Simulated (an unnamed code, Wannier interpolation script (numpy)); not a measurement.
**MnSe: Hall response at cheaper and tighter settings**

Aim: repeat the whole chain for MnSe with tighter settings, and see what each step buys.

Calculated with the unnamed code; PBE, plane waves, spinors with spin–orbit coupling; Wannier interpolation.

The database entry behind the starting cell is an old determination (1938), so it need not match the best structure at ambient conditions.

### 1. Set-up

Symmetry: F-43m, No. 216, cubic system. Conventional cell: a = 5.820 Å, b = 5.820 Å, c = 5.820 Å, α = 90.00°, β = 90.00°, γ = 90.00°. Nearest to Mn lie 4 Se at 2.52 Å. Se has 4 Mn at 2.52 Å nearest. Farther neighbours and most contacts between anions are not listed.

The cell is taken from the Crystallography Open Database. 

### 2. SCF on spinors, the unnamed code

Anomalous and spin Hall currents need spin–orbit coupling here, so the states are spinors from the start. The run fixes the density and the energy scale for the windows of the Wannier step. With the coupling on, the direction of the moments lowers the symmetry and decides which components may be finite. A path through the zone is solved too, as a test for the model.

Starting order: parallel moments, majority spin along (0.00, 1.00, 0.00).

input.yaml reads:

```yaml
crystal:
  lattice:
    - [0.0, 2.91, 2.91]
    - [2.91, 0.0, 2.91]
    - [2.91, 2.91, 0.0]
  atoms:
    - { symbol: Mn, position: [0.0, 0.0, 0.0], spin: 4.5, spin_axis: [0.0, 1.0, 0.0] }
    - { symbol: Se, position: [0.25, 0.25, 0.25] }
kpoints:
  mp_grid: { grid: [5, 5, 5] }
  band_path:
    path:
      - [0.0, 0.0, 0.0]
      - [-0.5, -0.5, 0.0]
      - [-0.375, -0.375, 0.25]
      - [-0.375, 0.0, 0.375]
      - [0.0, 0.0, 0.0]
      - [0.0, 0.0, 0.5]
    npoints: 15
scf:
  occupations: { method: fermi_dirac, width: 0.05 }
  n_extra_bands: 9
  max_iter: 120
hamiltonian:
  xc: pbe
  pseudopotentials: { kind: nc_fr }
magnetization:
  noncollinear: true
  spin_orbit: true
basis:
  ecutwfc: 910.0
output:
  write_bands: true
  eigenvalues: true
checkpoint:
  write: ck
```

Command:

```sh
dft run input.yaml --threads 2 --pin off --max-ram 5120MiB --backend cpu --events-out ev --progress --plain --runs-dir out
```

Numbers of over 12 decimals in the logs are rounded to 6 here.

Log:

```text
Warning: basis.ecutwfc = 910 eV is below the records' recommended 1306.14654 eV, and the density's cutoff is lower with it unless basis.ecutrho_ratio is high enough to keep the records' density cutoff: compare with a run at a higher cutoff
scf.n_extra_bands = 9 over 31 filled bands (N_el = 31.0): the run solves 40 bands
Engine: dft, aarch64-unknown-linux-gnu
Pseudopotentials: kind: nc_fr
[...]
k-point 0: bands = [... 27 lower, 5.7183, 8.7729, 8.8640, 8.9488, 9.2546, 9.4378, 9.4409, 10.2248, ... 5 higher]
  k-point 1: bands = [... 27 lower, 5.7044, 7.1030, 8.4359, 8.5296, 9.3946, 9.4093, 10.4662, 10.6751, ... 5 higher]
  k-point 2: bands = [... 27 lower, 5.6843, 5.7280, 7.8761, 7.9583, 9.4803, 9.5012, 9.6122, 10.7562, ... 5 higher]
  k-point 23: bands = [... 27 lower, 5.4775, 5.7370, 6.0300, 6.8912, 8.8353, 9.2123, 9.7284, 10.0374, ... 5 higher]
[key lines of the parts left out:]
SCF converged after 11 iterations
Magnetization: |M| = 4.9359 μB,  M = (-0.0000, +4.9359, -0.0000) μB
Free energy (F): -6261.789653 eV
Fermi energy:    8.636755 eV
```

The job ended after 34 s (2 threads of Arm Neoverse V2, shared host; peak memory 0.69 GiB).

Read from the output:

```
Fermi energy  : 8.637 eV
magnetization : 4.936 μB
```

The run ends ferromagnetic, in the typed pattern.

The cutoff lies under the one recommended for these potentials, to save time; total energies need not be converged at it.

### 3. The Wannier set

The dense sums are done on a tight-binding model made from this coarse mesh. The frozen window covers the Fermi energy, where the model has to be best; the outer window reaches high to give the trial orbitals states to project on.

Trial orbitals: Mn 4s, Mn 3d, Se 4s and Se 4p (20 spinor functions). The windows are counted from the Fermi energy of the run before: outer to 10.3 eV above it, frozen to 2.0 eV.

input.yaml, the sections that differ from step 2:

```yaml
kpoints:
  mp_grid: { grid: [5, 5, 5] }
checkpoint:
  read: ck
  post_process_only: true
output:
  wannier:
    kmesh: [4, 4, 4]
    projections:
      - { species: Mn, l: s, shell: 4 }
      - { species: Mn, l: d, shell: 3 }
      - { species: Se, l: s, shell: 4 }
      - { species: Se, l: p, shell: 4 }
    seedname: w
    disentanglement:
      window: [-5.51, 18.97]
      frozen_window: [-5.51, 10.64]
      conv_tol: 1.0e-07
      mix: 1.0
    minimise: true
    conv_tol: 1.0e-05
    max_iter: 1500
    write_tb: true
    ahc: { kmesh: [16, 16, 16], sigma_tolerance_s_per_cm: 10.0 }
# crystal, scf, hamiltonian, magnetization, basis: as in step 2
```

Log:

```text
[...]
Crystal: 2 atoms, lattice volume = 49.284 Å³
Basis set: ecut = 910 eV, 3119 PW (Γ)
Bands: 40, of which v1, the nominal top of the filled ones, is band 31 counted from 1 (30 counted from 0)
Symmetry: 4 space group operations + 4 with time reversal
[...]
k-points: 24 of 125 (time reversal used)
Projection manifold: j_resolved (fully-relativistic pseudo-atomic orbitals)
[...]
WARN: <dir> 530 periodic images of 514 elements of H(R) lie 4.88e-4 to 1.95e-3 Å beyond their element's nearest image, near the 9.77e-4 Å window within which an element is shared among its images; whether they share it moves the interpolated H(k) by 3.1e-2 eV (Frobenius norm, root mean square over the Brillouin zone); at the model's own mesh points H(k) does not change
[key lines of the parts left out:]
Magnetization: |M| = 4.9359 μB,  M = (+0.0000, +4.9359, -0.0000) μB
Free energy (F): -6261.789653 eV
Fermi energy:    8.636755 eV
```

Run time: 41 s. Hardware: 2 threads; peak memory 0.62 GiB.

This step gave:

```yaml
gauge_invariant_spread: 22.15 Å²
total_spread: 26.44 Å²
line_searches_of_the_spread: 70
subspace_iterations: 17
mean_miss_of_frozen_states_between_mesh_points: 0.006006 eV
```

The run warns that some states missed the solver's threshold; the test on the path below shows whether that reached the model.

### 4. Sums over the zone

The Berry curvature peaks sharply where spin–orbit coupling splits states near the Fermi energy, so the sum is repeated on finer meshes, and a temperature smooths the occupation step.

A script picks the subspace from the projections, lowers the spread by a short descent, and takes spin and orbital operators from the orthonormalised projections. Pairs of states closer than 0.02 eV are damped in the spin and orbital sums (the key broadening serves the optics alone). Meshes are rounded to multiples of the Wannier mesh, and the results are averaged over the point group, which imposes its zeros and equalities. The tops of the windows are set anew from the energies on the Wannier mesh. Vectors are given as (σ_yz, σ_zx, σ_xy). The axis is that of the majority spin, which the programs print as a positive magnetization (up less down electrons); the magnetic moment of electrons points against their spin, so papers that count along it give the other sign.

berry.in reads:

```
seed = w
model = projections
fermi_energy = 8.63676
temperature = 300
threads = 2
electrons = 13
moments = -0.000 4.081 -0.000  0.000 0.180 0.000
meshes = 20 20 20  40 40 40  64 64 64
reduce_mesh = true
outer_window = -5.51 18.38
frozen_window = -5.51 10.64
subspace_iterations = 15
spread_steps = 150
start = atomic
broadening = 0.1
plane = -0.5 -0.0 -0.5  1 0 0  0 0 1
plane_points = 61
node_window = 0.2
node_mesh = 14
tight_binding_limit = true
bands_file = bands.tsv
path = 0 0 0  -0.5 -0.5 0  -0.375 -0.375 0.25  -0.375 -0 0.375  0 0 0  0 0 0.5
check_window = 1.5
```

Command:

```sh
python berry.py berry.in
```

Log:

```text
Wannier interpolation of Berry-phase quantities

 bands 47, functions 20, k-points 64 (4 4 4), neighbours 8
 states in the outer window: 23 to 28; frozen: 16 to 18
 subspace: Omega_I = 22.4989 A^2 after 15 iterations; least singular value of the projections 3.12e-01; spread descent 15 steps; share on the trial orbitals 0.9841
 total spread 28.9507 A^2
   n      centre (A)                     spread (A^2)
   1   -0.0010    0.0000    0.0000     3.2376
   2    0.0010    0.0000    0.0000     3.2376
   3   -0.0001    0.0000    0.0000     0.7741
   4    0.0001    0.0000    0.0000     0.7741
   5    0.0005    0.0000    0.0000     0.8597
   6   -0.0005    0.0000    0.0000     0.8597
[...]
sums are averaged over 8 operations of the point group (4 with time reversal)
 Fermi level of the model for 13 electrons at 300 K: 8.6633 eV (+27 meV from the typed one)

 bands on the path within 1.5 eV of the Fermi level: miss against the run's own, r.m.s. 17.9 meV, largest 102 meV (712 levels)
 model ready after 3 s

 anomalous Hall conductivity at the Fermi level (S/cm)
   mesh            T = 0: yz          zx          xy    |  T: yz          zx          xy       seconds   points summed
   20   20   20          0.0        -7.7         0.0  |         0.0       -29.5         0.0       2.5      8000
   40   40   40          0.0        -5.4         0.0  |         0.0       -20.6         0.0       3.2     10112
   64   64   64          0.0       -15.6         0.0  |         0.0       -26.7         0.0      11.0     37696
 mesh 20 20 20: spin Hall z:xy x:yz y:zx       3.3      -0.4      11.1; orbital     -36.0      31.5      11.3; Nernst   0.000   0.302   0.000
 mesh 40 40 40: spin Hall z:xy x:yz y:zx       3.3      -0.3       8.7; orbital     -35.1      34.4      11.4; Nernst   0.000   0.192   0.000
 mesh 64 64 64: spin Hall z:xy x:yz y:zx       3.4      -0.4       9.8; orbital     -33.9      34.0      11.4; Nernst   0.000   0.335   0.000
 without the off-diagonal position elements, mesh 40 40 40, at T:         0.0       -21.0         0.0
 largest part removed by the averaging on the shifted mesh 20 20 20 (noise of model and mesh): ahc 2, shc 1, ohc 15

 at the Fermi level, T = 300 K: states below 13.000, density of states 0.888 /eV a cell
 anomalous Nernst conductivity yz zx xy (A/(m K)):     0.000     0.335     0.000
 plasma energies xx yy zz (eV):    1.044    1.061    1.044
 spin moment of the model (muB):    0.000    4.882    0.000
 orbital moment about the atoms (muB):   0.0000   0.0184   0.0000
 spin Hall conductivity ((hbar/e) S/cm); rows current, columns field
   x         0.0        0.0        0.0
             0.0        0.0       -0.4
             0.0       -3.4        0.0
   y         0.0        0.0       -9.8
             0.0        0.0        0.0
             9.8        0.0        0.0
   z         0.0        3.4        0.0
             0.4        0.0        0.0
             0.0        0.0        0.0
 orbital (atom-centred) Hall conductivity ((hbar/e) S/cm); rows current, columns field
   x         0.0        0.0        0.0
             0.0        0.0       34.0
             0.0       33.9        0.0
   y         0.0        0.0      -11.4
             0.0        0.0        0.0
            11.4        0.0        0.0
   z         0.0      -33.9        0.0
           -34.0        0.0        0.0
             0.0        0.0        0.0
 Berry curvature dipole D_ab:  -0.0014   0.0000   0.0000   0.0000   0.0000   0.0000   0.0000   0.0000   0.0014

[...]
curvature map on 61 x 61 points: largest |Omega| x y z (A^2)      137.1      205.3      137.1

 touching points of neighbouring bands within 0.2 eV: 1 found (0 s; the search isn't exhaustive)
    k (fractional)              lower band  E-EF (eV)  Chern number
   0.0225   0.0000   0.0225       11       0.095       -1

 done after 23 s
```

Elapsed: 23 s, on 2 threads; peak memory 0.14 GiB.

Counting electrons on the dense mesh moves the Fermi energy by +27 meV from the typed one; the mesh and smearing of the self-consistent run and the miss of the model all enter. All sums of the script use the moved value.

The model follows the run's bands within 1.5 eV of the Fermi energy to 18 meV r.m.s. and 102 meV at worst, inside the 50 and 400 meV that were set as limits.

On the meshes from coarse to fine the Hall conductivity along the spin axis at 300 K reads -29, -21 and -27 S/cm. The value is small, and the last step changes it by about 6.

On the meshes from coarse to fine the spin Hall component y:zx at 300 K reads 11, 9 and 10 (hbar/e) S/cm. The value is small, and the last step changes it by about 1.

T = 300 K, mesh [64, 64, 64]. The anomalous Hall conductivity, zx by shift of the Fermi energy, zero at the neutral filling:

shift of the Fermi energy (eV), anomalous Hall conductivity, zx (S/cm) and a bar from the least value:
```
    -1.50       -157 ############
    -1.40       -193 ###########
    -1.30       -231 ##########
    -1.20       -274 #########
    -1.10       -325 #######
    -1.00       -378 ######
    -0.90       -337 #######
    -0.80       -120 #############
    -0.65         -7 ################
    -0.55          8 #################
    -0.45         12 #################
    -0.35         13 #################
    -0.25         11 #################
    -0.15          5 #################
    -0.05        -10 ################
     0.00        -27 ################
     0.05        -56 ###############
     0.15       -103 ##############
     0.25        -83 ##############
     0.35        -95 ##############
     0.45       -154 ############
     0.55       -306 ########
     0.65       -507 ##
     0.80       -570 
     0.90        110 ####################
     1.00        461 ##############################
     1.10        240 ########################
     1.20         78 ###################
     1.30         64 ##################
     1.40        116 ####################
     1.50        204 #######################
```

T = 300 K, mesh [64, 64, 64]. Spin Hall conductivity, y:zx against shift of the Fermi energy, zero at the neutral filling:

```tsv
shift of the Fermi energy (eV)	spin Hall conductivity, y:zx ((hbar/e) S/cm)
-1.50	72.9
-1.40	89.6
-1.30	108
-1.20	130
-1.10	155
-1.00	181
-0.90	162
-0.80	60.7
-0.65	7.2
-0.55	0
-0.45	-2.4
-0.35	-2.9
-0.25	-1.8
-0.15	1
-0.05	6.7
0.00	9.8
0.05	13.4
0.15	15.9
0.25	-16
0.35	-41.3
0.45	-68.9
0.55	-137
0.65	-222
0.80	-192
0.90	45.7
1.00	193
1.10	101
1.20	41.5
1.30	33.5
1.40	59
1.50	99.5
```

### 5. SCF on spinors, the unnamed code

The chain is run anew with the cutoff, the self-consistent mesh and the top of the frozen window raised together, so their effects aren't told apart.

Starting order: parallel moments, majority spin along (0.00, 1.00, 0.00).

input.yaml, the sections that differ from step 3:

```yaml
kpoints:
  mp_grid: { grid: [6, 6, 6] }
  band_path:
    path:
      - [0.0, 0.0, 0.0]
      - [-0.5, -0.5, 0.0]
      - [-0.375, -0.375, 0.25]
      - [-0.375, 0.0, 0.375]
      - [0.0, 0.0, 0.0]
      - [0.0, 0.0, 0.5]
    npoints: 15
basis:
  ecutwfc: 1040.0
output:
  write_bands: true
  eigenvalues: true
checkpoint:
  write: ck
# crystal, scf, hamiltonian, magnetization: as in step 3
```

Command:

```sh
dft run input.yaml --threads 2 --pin off --max-ram 5120MiB --backend cpu --events-out ev --progress --plain --runs-dir out
```

Log:

```text
[...]
Crystal: 2 atoms, lattice volume = 49.284 Å³
Basis set: ecut = 1040 eV, 3719 PW (Γ)
Bands: 40, of which v1, the nominal top of the filled ones, is band 31 counted from 1 (30 counted from 0)
Symmetry: 4 space group operations + 4 with time reversal
[...]
k-points: 41 of 216 (time reversal used)
[...]
k-point 0: bands = [... 27 lower, 5.7148, 8.7683, 8.8591, 8.9434, 9.2588, 9.4466, 9.4496, 10.2198, ... 5 higher]
  k-point 1: bands = [... 27 lower, 5.6956, 7.4173, 8.5303, 8.6257, 9.3949, 9.4079, 10.4816, 10.5369, ... 5 higher]
  k-point 2: bands = [... 27 lower, 5.7165, 6.0279, 8.0230, 8.1080, 9.4211, 9.4408, 9.8332, 10.9115, ... 5 higher]
  k-point 40: bands = [... 27 lower, 5.3850, 5.4703, 5.9140, 6.5793, 8.6607, 9.2088, 9.7155, 9.9490, ... 5 higher]
[key lines of the parts left out:]
SCF converged after 11 iterations
Magnetization: |M| = 4.9281 μB,  M = (+0.0000, +4.9281, +0.0000) μB
Free energy (F): -6262.547176 eV
Fermi energy:    8.634424 eV
```

The job ended after 52 s (2 threads; peak memory 0.79 GiB).

Read from the output:

```yaml
fermi_energy: 8.634 eV
magnetization: 4.928 μB
```

The run ends ferromagnetic, in the typed pattern.

Against the run before, the free energy moves by -379 meV an atom.

### 6. The Wannier set

The Wannier step is made anew for this run.

Trial orbitals: Mn 4s, Mn 3d, Se 4s and Se 4p (20 spinor functions). The windows are counted from the Fermi energy of the run before: outer to 10.3 eV above it, frozen to 2.5 eV.

input.yaml, the sections that differ from step 5:

```yaml
kpoints:
  mp_grid: { grid: [6, 6, 6] }
checkpoint:
  read: ck
  post_process_only: true
output:
  wannier:
    kmesh: [4, 4, 4]
    projections:
      - { species: Mn, l: s, shell: 4 }
      - { species: Mn, l: d, shell: 3 }
      - { species: Se, l: s, shell: 4 }
      - { species: Se, l: p, shell: 4 }
    seedname: w
    disentanglement:
      window: [-5.51, 18.96]
      frozen_window: [-5.51, 11.16]
      conv_tol: 1.0e-07
      mix: 1.0
    minimise: true
    conv_tol: 1.0e-05
    max_iter: 1500
    write_tb: true
    ahc: { kmesh: [16, 16, 16], sigma_tolerance_s_per_cm: 10.0 }
# crystal, scf, hamiltonian, magnetization, basis: as in step 5
```

Log:

```text
[...]
Crystal: 2 atoms, lattice volume = 49.284 Å³
Basis set: ecut = 1040 eV, 3719 PW (Γ)
Bands: 40, of which v1, the nominal top of the filled ones, is band 31 counted from 1 (30 counted from 0)
Symmetry: 4 space group operations + 4 with time reversal
[...]
k-points: 41 of 216 (time reversal used)
Projection manifold: j_resolved (fully-relativistic pseudo-atomic orbitals)
[...]
--- Band table (eV; the first three rows and the last of 41) ---
  k-point 0: bands = [... 27 lower, 5.7148, 8.7683, 8.8591, 8.9434, 9.2588, 9.4466, 9.4496, 10.2198, ... 5 higher]
  k-point 1: bands = [... 27 lower, 5.6956, 7.4173, 8.5303, 8.6257, 9.3949, 9.4079, 10.4816, 10.5369, ... 5 higher]
  k-point 2: bands = [... 27 lower, 5.7165, 6.0279, 8.0230, 8.1080, 9.4211, 9.4408, 9.8332, 10.9115, ... 5 higher]
  k-point 40: bands = [... 27 lower, 5.3850, 5.4703, 5.9140, 6.5793, 8.6607, 9.2088, 9.7155, 9.9490, ... 5 higher]
[...]
[key lines of the parts left out:]
Magnetization: |M| = 4.9281 μB,  M = (+0.0000, +4.9281, -0.0000) μB
Free energy (F): -6262.547176 eV
Fermi energy:    8.634424 eV
```

Wall time 56 s (2 threads); peak memory 0.71 GiB; 1.9 min of CPU time.

This step gave:

| Quantity | Value |
| --- | --- |
| gauge-invariant spread | 22.86 Å² |
| total spread | 27.67 Å² |
| line searches of the spread | 49 |
| subspace iterations | 71 |
| mean miss of frozen states between mesh points | 0.01050 eV |

The run warns that some states missed the solver's threshold; the test on the path below shows whether that reached the model.

[end of part 1 of 2]

[Logs and program files are shortened in this print: banners, set-up blocks, solver, clock and traceback lines can be left out without a mark of their own.]

[Logs are printed without paths, hosts, clocks, repeated set-up lines and the standing remarks that a program may print on its own settings, such as how far it seeks lower states.]

[Hosts, paths, dates, database ids (printed as entryN), source tags and the programs' standing remarks are cut or masked in the printed files.]

[Where a cell is said to come from a database of computed structures, the database is the Materials Project.]

[Lattice constants of own cells that a recipe calls measured were typed without a cited source.]
